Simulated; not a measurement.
# Calculated records

```json
{"subject": "Lattice dynamics of H4C (I-43m)", "lattice_ang": [[-2.126, 2.126, 2.126], [2.126, -2.126, 2.126], [2.126, 2.126, -2.126]], "atoms": [["H", 0.0, 0.0, 0.7012], ["H", 0.7012, 0.0, 0.0], ["H", 0.0, 0.7012, 0.0], ["H", 0.2988, 0.2988, 0.2988], ["C", 1.0, 0.0, 0.0]], "method": "DFT LDA, scalar-relativistic, plane waves, PAW", "program": "unnamed code", "settings_of_one_run": "cutoff 420 eV, 8×8×8 k-mesh, 4×4×4 q-mesh, fixed occupations", "cost": "5 runs, 84 s in all on 4 threads of Arm Neoverse V2, shared host (the runs of this entry)", "notes": "The program’s warnings: phonon interpolation lacks quadrupole term and vibrations at or below zero. Molecules or layers are held here by dispersion, which a functional without a dispersion term lacks, so the volume and the soft modes are poorly fixed (LDA binds such crystals far too tightly, GGAs too loosely). The program warns that the interpolation holds no quadrupole term, so branches close to Γ can be off in this crystal. These are harmonic frequencies at zero temperature: anharmonic shifts, linewidths and thermal expansion are left out.", "results": {"space_group_after_relaxation_within_0p01_a": "I-43m", "volume_per_atom": "7.69 Å³", "gap_on_the_k_mesh": "7.58 eV", "highest_optical_mode_at_the_zone_centre_no_lo_to_term": "3059 cm⁻¹", "top_of_the_zone_centre_spectrum_with_the_field": "3059 cm⁻¹", "lowest_optical_zone_centre_mode": "209 cm⁻¹", "mean_high_frequency_dielectric_constant": "2.20", "mean_static_dielectric_constant": "2.23", "largest_born_charge_third_of_the_trace": "-0.265 e", "lowest_mode_on_the_q_mesh_acoustic_modes_at_gamma_apart": "-14.3 cm⁻¹", "highest_frequency_on_the_path_or_at_a_solved_wavevector": "3064 cm⁻¹", "imaginary_modes_on_the_4x4x4_q_mesh": "yes"}}
```

[Logs are printed without paths, hosts, clocks, repeated set-up lines and the standing remarks that a program may print on its own settings, such as how far it seeks lower states.]

[Hosts, paths, dates, database ids (printed as entryN), source tags and the programs' standing remarks are cut or masked in the printed files.]
